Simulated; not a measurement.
# HgS (P3_221): a band-gap study from PBE to G0W0 at the band limit

Aim: a best estimate of the quasiparticle gap of HgS (P3_221), with each correction and its cost laid out.

Method: density functionals, hybrids, G0W0, plane waves, PAW.

### Step 1. The starting structure

It takes space group P3_221 (No. 154, trigonal). The conventional cell has a = 4.431 Å, b = 4.431 Å, c = 9.746 Å, α = 90.00°, β = 90.00°, γ = 120.00°. Nearest to Hg lie 2 S at 2.39 Å. S has 2 Hg at 2.39 Å nearest. Farther neighbours and most contacts between anions are not listed.

Structure file:

```cif
data_structure
_symmetry_space_group_name_H-M 'P3_221'
_symmetry_Int_Tables_number 154
_cell_length_a 4.4307
_cell_length_b 4.4307
_cell_length_c 9.7456
_cell_angle_alpha 90.000
_cell_angle_beta 90.000
_cell_angle_gamma 120.000
_cell_volume 165.69
loop_
_atom_site_label
_atom_site_type_symbol
_atom_site_symmetry_multiplicity
_atom_site_Wyckoff_symbol
_atom_site_fract_x
_atom_site_fract_y
_atom_site_fract_z
_atom_site_occupancy
Hg1 Hg 3 a 0.24155 0.00000 0.66667 1
S1 S 3 b 0.54349 0.00000 0.16667 1
```

The cell and positions are those that the Materials Project relaxed with its own functionals (PBE, PBE+U or r2SCAN), kept fixed. Spin-orbit coupling is left out unless a step names it. The default PAW set here is soft_2. Its files were made with PBE.

### Step 2. PBE bands

The cheap functional maps the bands first; the places of the edges decide which points the dearer methods must see.

This step: DFT, PBE, plane waves, PAW.

input.yaml

```yaml
crystal:
  lattice:
    - [4.4307081365, 0.0, 0.0]
    - [-2.2153540683, 3.837105803, 0.0]
    - [0.0, 0.0, 9.745591]
  atoms:
    - { symbol: Hg, position: [0.24155, 0.0, 0.66666667] }
    - { symbol: Hg, position: [0.75845, 0.75845, 0.0] }
    - { symbol: Hg, position: [0.0, 0.24155, 0.33333333] }
    - { symbol: S, position: [0.543488, 0.0, 0.16666667] }
    - { symbol: S, position: [0.456512, 0.456512, 0.5] }
    - { symbol: S, position: [0.0, 0.543488, 0.83333333] }
kpoints:
  mp_grid: { grid: [6, 6, 2] }
  band_path:
    path:
      - [[0.0, 0.0, 0.0], [0.5, 0.0, 0.0], [0.33333333, 0.33333333, 0.0], [0.0, 0.0, 0.0], [0.0, 0.0, 0.5], [0.5, 0.0, 0.5], [0.33333333, 0.33333333, 0.5], [0.0, 0.0, 0.5]]
      - [[0.5, 0.0, 0.5], [0.5, 0.0, 0.0]]
      - [[0.33333333, 0.33333333, 0.5], [0.33333333, 0.33333333, 0.0]]
    npoints: 10
hamiltonian:
  xc: pbe
scf:
  occupations: { method: fermi_dirac, width: 0.02 }
  n_extra_bands: 6
output:
  eigenvalues: true
  write_density: true
  write_potential: true
  elf: true
  volumetric_format: npy
```

On the command line:

```console
$ dft run input.yaml --threads 3 --pin off --max-ram 64512MiB --backend cuda --events-out ev --progress --plain --runs-dir out --devices 1 --max-vram 24GiB  # rebuilt from the run's record
```

Numbers of over 12 decimals in the logs are rounded to 6 here.

Log:

```text
scf.n_extra_bands = 6 over 39 filled bands (N_el = 78.0): the run solves 45 bands
GPUs: using 1 of 1 available (devices: 1).
Engine: dft, x86_64-unknown-linux-gnu
Pseudopotentials: kind: paw
Pseudopotential: Hg, paw, valence charge 20, recommended cutoff 420 eV (normal), Hg.paw
Pseudopotential: S, paw, valence charge 6, recommended cutoff 420 eV (normal), S.paw
Functional definition: PBE
  parameter kappa = 0.804
  parameter beta = 0.066725
  exchange = pbe_x(kappa = kappa, mu = beta*pi^2/3)
  correlation = pbe_c(beta = beta)
device memory: the entry about to start is reckoned to put 3.4 GiB on a device that reports 68.4 GiB free (of which the cap on the GPU budget leaves the run 24.0 GiB)
GPU FFT provider: cuFFT
GPU libraries: cuBLAS 13.8.2, cuFFT 12.4.0, cuSOLVER 12.3.4
Crystal: 6 atoms, lattice volume = 165.686 Å³
Basis set: ecut = 420 eV, 3267 PW (Γ)
Bands: 45, of which v1, the nominal top of the filled ones, is band 39 counted from 1 (38 counted from 0)
Symmetry: 6 space group operations
Space group: P3221 (ITA 154), of the structure as read, at distance tolerance 5.5e-5 Å
k-points: 14 of 72 (time reversal used)
Non-local potential: Hg, projectors of the file, l = 0: 3, l = 1: 2, l = 2: 2, l = 3: 1
Non-local potential: S, projectors of the file, l = 0: 2, l = 1: 2, l = 2: 2
PAW form: soft (Blöchl's): semilocal exchange-correlation on the pseudo side does not see the compensation charge
PAW one-centre angular grid: Hg, 590 points (default); XC on 64 Gauss nodes
PAW one-centre angular grid: S, 110 points (default); XC on 64 Gauss nodes
Initial density: superposition of atomic densities (neutral atoms: chi_scale 0, normalization atom), corrected by the library's trained network
Initial wavefunctions: pseudopotential atomic-orbital guess
GPU buffer pool allocated for 64800 grid points (all kernels)
GPU transforms: local potential and band sums: pruned to the plane-wave sphere, on 30×30×72
Functional: x = pbe(κ = 0.804, μ = 0.219515), c = pbe(β = 0.066725)
SCF iter   1: F=—  HF=-44147.459222 eV  |F-HF|=—  |Δ(HF+E_count)|=         —  Δρ=1.26e-3  dr2=2.20e-3  ethr=1.77e-3  ⟨swp⟩=7.3  Hψ=2577  notcnv=0
preconditioner: auto → Resta (q_TF=auto, 2.406 Å⁻¹)  ε∞=6.2  [insulator: Δε(μ)=1.702 eV  Ē_g=9.301 eV  σ=0.020 eV  W_gap=1.00  n_scr=36 (ndim 8)  ℏωp=21.2 eV  f_vac=0.078  D(μ)=0.00/eV (n_scr^D=0)  ε∞_Penn≈6.2]
SCF iter   2: F=—  HF=-44147.460185 eV  |F-HF|=—  |Δ(HF+E_count)|=   9.63e-4  Δρ=6.64e-4  dr2=3.81e-4  ethr=2.82e-6  ⟨swp⟩=2.0  Hψ=1165  notcnv=0  defer=16
SCF iter   3: F=—  HF=-44147.461208 eV  |F-HF|=—  |Δ(HF+E_count)|=   1.02e-3  Δρ=1.91e-4  dr2=5.16e-5  ethr=4.89e-7  ⟨swp⟩=2.3  Hψ=900  notcnv=0  defer=16
SCF iter   4: F=—  HF=-44147.461765 eV  |F-HF|=—  |Δ(HF+E_count)|=   5.57e-4  Δρ=4.24e-5  dr2=3.12e-6  ethr=6.61e-8  ⟨swp⟩=2.0  Hψ=974  notcnv=0  defer=16
SCF iter   5: F=—  HF=-44147.461770 eV  |F-HF|=—  |Δ(HF+E_count)|=   4.42e-6  Δρ=1.41e-5  dr2=4.03e-7  ethr=3.99e-9  ⟨swp⟩=2.0  Hψ=985  notcnv=0  defer=16
SCF iter   6: F=-44147.461770 eV  HF=-44147.461770 eV  |F-HF|=2.56e-8  |Δ(HF+E_count)|=   3.85e-7  Δρ=3.83e-6  dr2=3.14e-8  ethr=1.28e-10  ⟨swp⟩=7.1  Hψ=1876  notcnv=0
SCF 1 converged in 6 iterations: F = -44147.461770 eV  dr2 = 3.14e-8
[...]
device memory: the entry about to start is reckoned to put 7.2 GiB on a device that reports 68.4 GiB free (of which the cap on the GPU budget leaves the run 24.0 GiB)
NSCF: frozen V_eff on 93 k-points, pencils in batches of 32, up to order 200
SCF converged after 6 iterations
Free energy (F): -44147.461770 eV
Harris-Foulkes:  -44147.461770 eV  (|F-HF|=2.56e-8)
Internal energy: -44147.461770 eV  (E = F + TS)
E sigma→0 (E₀):  -44147.461770 eV
Fermi energy:    7.346603 eV
--- Per-component energies (eV) ---
  E_band       = -1584.707767
  E_kinetic    = 2124.778520
  E_local      = -10643.180539  (includes V_loc(G=0)·N_el)
  E_nonlocal   = 303.189149
  E_hartree    = 4506.395079
  E_xc         = -949.233842
  E_vxc        = -1044.425660  (∫ρ·V_xc dr)
  E_paw        = -31633.430419  (= ΣΔE_a)
  E_vpaw       = -1337.863198  (= ΣTr[D̂ρ^β])
  E_aug_tail   = 0.002785  (compensation charges beyond the density's cutoff)
  E_ewald      = -7855.982503
  E_smearing   = -0.000000  (= −TS)
  E_closure    = -0.000000  (closes the sum)
  Σ components = -44147.461770   (vs F -44147.461770, Δ=0.00e0)
--- Band table (eV; the first three rows and the last of 14) ---
  k-point 0: bands = [... 35 lower, 5.2782, 6.3829, 6.4735, 6.4735, 8.1823, 9.9375, 9.9375, 11.1694, ... 2 higher]
  k-point 1: bands = [... 35 lower, 5.3499, 6.4197, 6.4852, 6.4852, 8.9604, 8.9604, 9.7233, 11.0331, ... 2 higher]
  k-point 2: bands = [... 35 lower, 5.4353, 5.9977, 6.2245, 6.4198, 8.5454, 10.0499, 10.2839, 10.7930, ... 2 higher]
  k-point 13: bands = [... 35 lower, 4.7753, 5.1984, 5.1984, 5.9864, 9.5588, 9.9224, 9.9224, 11.3951, ... 2 higher]
```

It took 3.5 s on 1 × NVIDIA H100 80GB HBM3 (shared by 3 runs) with 3 threads of AMD EPYC 7R13 (Zen 3), shared host; peak memory 1 GiB.

Numbers from this step:

- filled bands: 39
- gap: 1.681 eV
- valence top at: k = (0.000, 0.000, 0.300)
- conduction bottom at: Γ
- least direct gap: 1.709 eV

The gap is indirect, with the least direct gap 0.03 eV higher.

Electronic bands along the path, in eV, zero at the top of the highest nominally filled band:

| point | band 36 | band 37 | band 38 | band 39 | band 40 | band 41 | band 42 | band 43 |
| --- | --- | --- | --- | --- | --- | --- | --- | --- |
| Γ | -1.22 | -0.12 | -0.03 | -0.03 | 1.68 | 3.44 | 3.44 | 4.67 |
| halfway | -1.28 | -0.77 | -0.39 | -0.16 | 2.45 | 3.26 | 3.79 | 4.02 |
| M | -1.57 | -0.75 | -0.53 | -0.40 | 2.26 | 3.13 | 3.29 | 3.55 |
| halfway | -1.58 | -0.76 | -0.65 | -0.58 | 2.49 | 3.05 | 3.47 | 4.18 |
| K | -2.12 | -0.79 | -0.58 | -0.58 | 2.84 | 2.98 | 2.98 | 5.22 |
| halfway | -1.35 | -0.74 | -0.74 | -0.19 | 2.70 | 3.19 | 3.68 | 4.49 |
| Γ | -1.22 | -0.12 | -0.03 | -0.03 | 1.68 | 3.44 | 3.44 | 4.67 |
| halfway | -1.18 | -0.08 | -0.06 | 0.00 | 1.91 | 3.07 | 3.34 | 4.51 |
| A | -1.15 | -0.08 | -0.02 | -0.02 | 2.46 | 2.46 | 3.22 | 4.53 |
| halfway | -1.25 | -0.62 | -0.43 | -0.20 | 2.63 | 2.91 | 3.73 | 4.12 |
| L | -1.47 | -1.37 | -0.46 | -0.45 | 2.35 | 3.05 | 3.33 | 4.01 |
| halfway | -1.69 | -1.35 | -0.78 | -0.44 | 2.68 | 3.05 | 3.75 | 4.05 |
| H | -1.73 | -1.30 | -1.30 | -0.51 | 3.06 | 3.42 | 3.42 | 4.89 |
| halfway | -1.31 | -0.66 | -0.54 | -0.33 | 2.70 | 2.95 | 3.71 | 4.58 |
| A | -1.15 | -0.08 | -0.02 | -0.02 | 2.46 | 2.46 | 3.22 | 4.53 |
| jump to L | -1.47 | -1.37 | -0.46 | -0.45 | 2.35 | 3.05 | 3.33 | 4.01 |
| halfway | -1.54 | -1.02 | -0.51 | -0.41 | 2.48 | 2.75 | 3.49 | 3.77 |
| M | -1.57 | -0.75 | -0.53 | -0.40 | 2.26 | 3.13 | 3.29 | 3.55 |
| jump to H | -1.73 | -1.30 | -1.30 | -0.51 | 3.06 | 3.42 | 3.42 | 4.89 |
| halfway | -1.89 | -1.01 | -1.00 | -0.46 | 2.96 | 3.08 | 3.27 | 5.07 |
| K | -2.12 | -0.79 | -0.58 | -0.58 | 2.84 | 2.98 | 2.98 | 5.22 |

Valence density in the ac plane at fractional y = 1.000, with atoms of Hg and S within 0.2 Å of it. It is the smooth field of the valence electrons, not physical close to the nuclei.

Values in e/Å³, 24 rows by 14 columns, each cell a mean:
```
 0  0  0  0  0  0  0  0  0  0  0  1  1  1
 0  0  0  0  0  0  0  0  0  0  0  0  0  0
 0  0  0  0  0  0  0  0  0  0  0  0  0  0
 0  0  0  0  0  0  0  0  0  0  0  0  0  0
 0  0  0  0  0  0  0  0  0  0  0  0  0  0
 0  0  1  2  1  1  0  0  0  0  0  0  0  0
 0  2  5  8  6  3  1  0  0  0  0  0  0  0
 1  4 10 15 13  6  2  0  0  0  0  0  0  0
 1  3  8 12 10  5  1  0  0  0  0  0  0  0
 0  1  3  4  3  2  0  0  0  0  0  0  0  0
 0  0  0  1  0  0  0  0  0  0  0  0  0  0
 0  0  0  0  0  0  0  0  0  0  0  0  0  0
 0  0  0  0  0  0  0  0  0  0  0  0  0  0
 0  0  0  0  0  0  0  0  0  0  0  0  0  0
 0  0  0  0  0  0  0  0  0  0  0  0  1  1
 0  0  0  0  0  0  0  0  0  0  0  1  1  1
 0  0  0  0  0  0  0  0  0  0  0  1  1  1
 0  0  0  0  0  0  0  1  1  1  0  0  0  0
 0  0  0  0  0  1  1  1  1  1  1  0  0  0
 0  0  0  0  0  1  1  0  0  1  1  0  0  0
 0  0  0  0  0  1  1  1  1  1  1  0  0  0
 0  0  0  0  0  0  1  1  1  1  1  0  0  0
 0  0  0  0  0  0  0  0  0  0  0  1  1  1
 0  0  0  0  0  0  0  0  0  0  0  1  1  1
```
Columns run along a (4.4 Å), rows up along c (9.7 Å). Atoms in or near the plane, at fractional coordinates: Hg at (0.24, 0.67), S at (0.54, 0.17).

Electrostatic potential energy in the ac plane at fractional y = 1.000, with atoms of Hg and S within 0.2 Å of it. With pseudopotentials it is smooth inside the atoms' cores, unlike the true potential.

Values in eV, 24 rows by 14 columns, each cell a mean:
```
  3   7  10  11  12  12  12  11  10   8   4  -2  -6  -4
  7   9  10  11  12  12  12  12  11   9   7   5   4   4
 10  10  11  11  12  12  12  12  11  11  10   9   9   9
 11  10  10  10  11  11  11  12  12  11  11  11  11  11
 10   9   7   6   7   8  10  11  11  12  12  11  11  11
  7   2  -7 -13 -11  -2   6   9  11  11  12  11  11  10
  1 -17 -32 -35 -34 -25  -4   6  10  11  11  11  10   8
 -6 -29 -35 -35 -35 -34 -14   4   9  11  11  11  10   7
 -3 -25 -35 -35 -35 -32 -10   5  10  11  11  11  10   8
  5  -7 -22 -28 -25 -14   2   8  10  11  11  11  11   9
  9   6   2   0   1   5   8  10  11  12  12  11  11  10
 10  10   9   9   9  10  11  11  12  12  11  11  11  11
 10  11  11  11  11  12  12  12  12  11  11  10  10  10
  8  10  11  11  12  12  12  12  11  10   9   7   7   7
  5   8  10  11  12  12  12  11  10   9   6   2  -1   1
  2   7   9  11  12  12  11  11  10   8   3  -5  -9  -6
  3   7  10  11  11  11  10   9   8   7   4  -2  -6  -4
  7   9  10  11  10   8   2  -3  -3   2   5   4   3   4
 10  10  11  11   8  -2 -21 -28 -28 -18  -2   6   8   9
 11  11  11  10   6 -13 -29 -22 -24 -30 -11   6   9  10
 10  11  11  10   7  -9 -28 -27 -28 -27  -7   6   9  10
  8  10  11  11   9   4  -8 -17 -17  -7   3   6   6   7
  5   8  10  11  11  10   8   6   5   6   5   1  -1   1
  2   7   9  11  11  11  11  11   9   7   3  -5 -10  -7
```
Columns run along a (4.4 Å; values clipped at the 3rd and 97th percentile), rows up along c (9.7 Å). Atoms in or near the plane, at fractional coordinates: Hg at (0.24, 0.67), S at (0.54, 0.17).

### Step 3. LDA

A second semilocal functional shows how much of the gap hangs on that choice alone.

This step: DFT, LDA, plane waves, PAW.

input.yaml

```yaml
crystal:
  lattice:
    - [4.4307081365, 0.0, 0.0]
    - [-2.2153540683, 3.837105803, 0.0]
    - [0.0, 0.0, 9.745591]
  atoms:
    - { symbol: Hg, position: [0.24155, 0.0, 0.66666667] }
    - { symbol: Hg, position: [0.75845, 0.75845, 0.0] }
    - { symbol: Hg, position: [0.0, 0.24155, 0.33333333] }
    - { symbol: S, position: [0.543488, 0.0, 0.16666667] }
    - { symbol: S, position: [0.456512, 0.456512, 0.5] }
    - { symbol: S, position: [0.0, 0.543488, 0.83333333] }
kpoints:
  mp_grid: { grid: [6, 6, 2] }
  band_path:
    path:
      - [0.0, 0.0, 0.0]
      - [0.5, 0.0, 0.0]
      - [0.33333333, 0.33333333, 0.0]
      - [0.0, 0.0, 0.5]
      - [0.5, 0.0, 0.5]
      - [0.33333333, 0.33333333, 0.5]
      - [0.0, 0.0, 0.3]
    npoints: 1
hamiltonian:
  xc: lda
scf:
  occupations: { method: fixed }
  n_extra_bands: 6
output:
  eigenvalues: true
```

Log:

```text
[...]
GPUs: using 1 of 1 available (devices: 1).
[...]
GPU FFT provider: cuFFT
GPU libraries: cuBLAS 13.8.2, cuFFT 12.4.0, cuSOLVER 12.3.4
Crystal: 6 atoms, lattice volume = 165.686 Å³
Basis set: ecut = 420 eV, 3267 PW (Γ)
Bands: 45, of which v1, the nominal top of the filled ones, is band 39 counted from 1 (38 counted from 0)
Symmetry: 6 space group operations
[...]
--- Band table (eV; the first three rows and the last of 14) ---
  k-point 0: bands = [... 35 lower, 4.9715, 6.1044, 6.1924, 6.1924, 7.7583, 9.4585, 9.4585, 10.7072, ... 2 higher]
  k-point 1: bands = [... 35 lower, 5.0382, 6.1407, 6.2039, 6.2039, 8.5291, 8.5291, 9.1848, 10.6178, ... 2 higher]
  k-point 2: bands = [... 35 lower, 5.1228, 5.6892, 5.9350, 6.1332, 8.1058, 9.6228, 9.8453, 10.2934, ... 2 higher]
  k-point 13: bands = [... 35 lower, 4.4451, 4.8577, 4.8577, 5.6609, 9.1336, 9.5031, 9.5031, 10.8978, ... 2 higher]
[key lines of the parts left out:]
SCF converged after 7 iterations
Free energy (F): -43176.368389 eV
Fermi energy:    6.203871 eV
```

It took 1.8 s on 1 × NVIDIA H100 80GB HBM3 (shared by 3 runs) with 3 threads; peak memory 0.97 GiB.

This step gave:

| Item | Value |
| --- | --- |
| gap | 1.539 eV |
| valence top at | k = (0.000, 0.000, 0.300) |
| conduction bottom at | Γ |
| least direct gap | 1.566 eV |

The gap stands −0.14 eV against PBE.

### Step 4. PBEsol

This step: DFT, PBEsol, plane waves, PAW.

Changes to input.yaml since step 3:

```diff
@@ -25,3 +25,3 @@
 hamiltonian:
-  xc: lda
+  xc: pbesol
 scf:
```

Log:

```text
[...]
GPUs: using 1 of 1 available (devices: 1).
[...]
GPU FFT provider: cuFFT
GPU libraries: cuBLAS 13.8.2, cuFFT 12.4.0, cuSOLVER 12.3.4
Crystal: 6 atoms, lattice volume = 165.686 Å³
Basis set: ecut = 420 eV, 3267 PW (Γ)
Bands: 45, of which v1, the nominal top of the filled ones, is band 39 counted from 1 (38 counted from 0)
Symmetry: 6 space group operations
[...]
--- Band table (eV; the first three rows and the last of 14) ---
  k-point 0: bands = [... 35 lower, 5.1533, 6.2762, 6.3665, 6.3665, 8.0078, 9.7258, 9.7258, 10.9748, ... 2 higher]
  k-point 1: bands = [... 35 lower, 5.2248, 6.3135, 6.3783, 6.3783, 8.7859, 8.7859, 9.4618, 10.8769, ... 2 higher]
  k-point 2: bands = [... 35 lower, 5.3099, 5.8734, 6.1112, 6.3101, 8.3658, 9.8807, 10.1055, 10.5656, ... 2 higher]
  k-point 13: bands = [... 35 lower, 4.6342, 5.0516, 5.0516, 5.8569, 9.3869, 9.7616, 9.7616, 11.1716, ... 2 higher]
[key lines of the parts left out:]
SCF converged after 7 iterations
Free energy (F): -43659.572207 eV
Fermi energy:    6.378259 eV
```

It took 2.5 s on 1 × NVIDIA H100 80GB HBM3 (shared by 3 runs) with 3 threads; peak memory 0.97 GiB.

This step gave:

```yaml
gap: 1.614 eV
valence_top_at: k = (0.000, 0.000, 0.300)
conduction_bottom_at: Γ
least_direct_gap: 1.641 eV
```

The gap stands −0.07 eV against PBE.

### Step 5. PBE+SOC

The many-body steps leave out spin-orbit coupling, so its effect is taken from a two-component run, with twice the bands.

This step: DFT, PBE with spin-orbit coupling, plane waves, PAW.

Changes to input.yaml since step 4:

```diff
@@ -25,7 +25,14 @@
 hamiltonian:
-  xc: pbesol
+  xc: pbe
 scf:
   occupations: { method: fixed }
-  n_extra_bands: 6
+  n_extra_bands: 12
+magnetization:
+  noncollinear: true
+  spin_orbit: true
 output:
   eigenvalues: true
+  write_density: true
+  write_potential: true
+  elf: true
+  volumetric_format: npy
```

Log:

```text
[...]
GPUs: using 1 of 1 available (devices: 1).
[...]
non-collinear run that drives no moment, with spin-orbit: no starting moment large enough to seed its density (crystal.atoms[].spin), no starting occupations that ask for one, no magnetisation constraint and no magnetic field, so the semilocal B_xc is pinned to zero
[...]
GPU FFT provider: cuFFT
[...]
k-point 0: bands = [... 74 lower, 6.4775, 6.4775, 6.4881, 6.4881, 8.2027, 8.2027, 9.8758, 9.8758, ... 8 higher]
  k-point 1: bands = [... 74 lower, 6.4985, 6.4985, 6.5007, 6.5007, 8.9382, 8.9382, 8.9922, 8.9922, ... 8 higher]
  k-point 2: bands = [... 74 lower, 6.2163, 6.2398, 6.4006, 6.4463, 8.5506, 8.5561, 10.0217, 10.0555, ... 8 higher]
  k-point 13: bands = [... 74 lower, 5.2020, 5.2020, 5.9906, 5.9906, 9.5410, 9.5410, 9.8693, 9.8913, ... 8 higher]
[key lines of the parts left out:]
SCF converged after 8 iterations
Magnetization: |M| = 0.0000 μB,  M = (+0.0000, +0.0000, +0.0000) μB
Free energy (F): -44269.367743 eV
Fermi energy:    6.500719 eV
```

Run time: 4.1 s. Hardware: 1 × NVIDIA H100 80GB HBM3 (shared by 3 runs) with 3 threads; peak memory 1.2 GiB; 5.5 s of CPU time.

This step gave:

```
gap                  : 1.686 eV
valence top at       : k = (0.000, 0.000, 0.300)
conduction bottom at : Γ
least direct gap     : 1.715 eV
```

The gap is that of PBE.

### Step 6. HSE06

The screened hybrid is the usual rung above semilocal functionals: a quarter of exact exchange, cut off beyond a few ångström.

This step: DFT, HSE06, plane waves, PAW.

Changes to input.yaml since step 5:

```diff
@@ -25,9 +25,6 @@
 hamiltonian:
-  xc: pbe
+  xc: hse06
 scf:
   occupations: { method: fixed }
-  n_extra_bands: 12
-magnetization:
-  noncollinear: true
-  spin_orbit: true
+  n_extra_bands: 6
 output:
```

Log:

```text
[...]
GPUs: using 1 of 1 available (devices: 1).
[...]
davidson cushion auto → on  (no smearing: the cushion is to keep the highest requested band from converging to the state above it; pin scf.eigensolver.cushion to override)
[...]
GPU FFT provider: cuFFT
GPU libraries: cuBLAS 13.8.2, cuFFT 12.4.0, cuSOLVER 12.3.4
Crystal: 6 atoms, lattice volume = 165.686 Å³
Basis set: ecut = 420 eV, 3267 PW (Γ)
[...]
Fermi energy:    5.790859 eV
[...]
--- Band table (eV; the first three rows and the last of 14) ---
  k-point 0: bands = [... 35 lower, 4.6368, 5.6622, 5.7849, 5.7849, 8.4164, 10.2933, 10.2933, 11.7202, ... 2 higher]
  k-point 1: bands = [... 35 lower, 4.7239, 5.7322, 5.7909, 5.7909, 9.3149, 9.3149, 9.9754, 11.6844, ... 2 higher]
  k-point 2: bands = [... 35 lower, 4.8117, 5.2814, 5.5078, 5.7321, 8.8550, 10.5424, 10.7512, 11.1953, ... 2 higher]
  k-point 13: bands = [... 35 lower, 4.0809, 4.4250, 4.4250, 5.3130, 9.9793, 10.4250, 10.4250, 11.7538, ... 2 higher]
[key lines of the parts left out:]
Free energy (F): -44159.024342 eV
```

Run time: 29 s. Hardware: 1 × NVIDIA H100 80GB HBM3 (shared by 3 runs) with 3 threads; peak memory 1.5 GiB.

Numbers from this step:

```
gap                  : 2.606 eV
valence top at       : k = (0.000, 0.000, 0.300)
conduction bottom at : Γ
least direct gap     : 2.631 eV
```

The gap stands +0.92 eV against PBE.

(Continued in part 2 of 3.)

[Paths, hosts, dates, memory and timing lines, banners, echoed tables and standing remarks are left out of the program output.]

[Logs are printed without paths, hosts, clocks, repeated set-up lines and the standing remarks that a program may print on its own settings, such as how far it seeks lower states.]

[Runs of the session that timed out or met a known fault of the program may be left out.]

[Cells called generated may have been cut or substituted from an entry of the Crystallography Open Database or the Materials Project.]

[Hosts, paths, dates, database ids (printed as entryN), source tags and the programs' standing remarks are cut or masked in the printed files.]
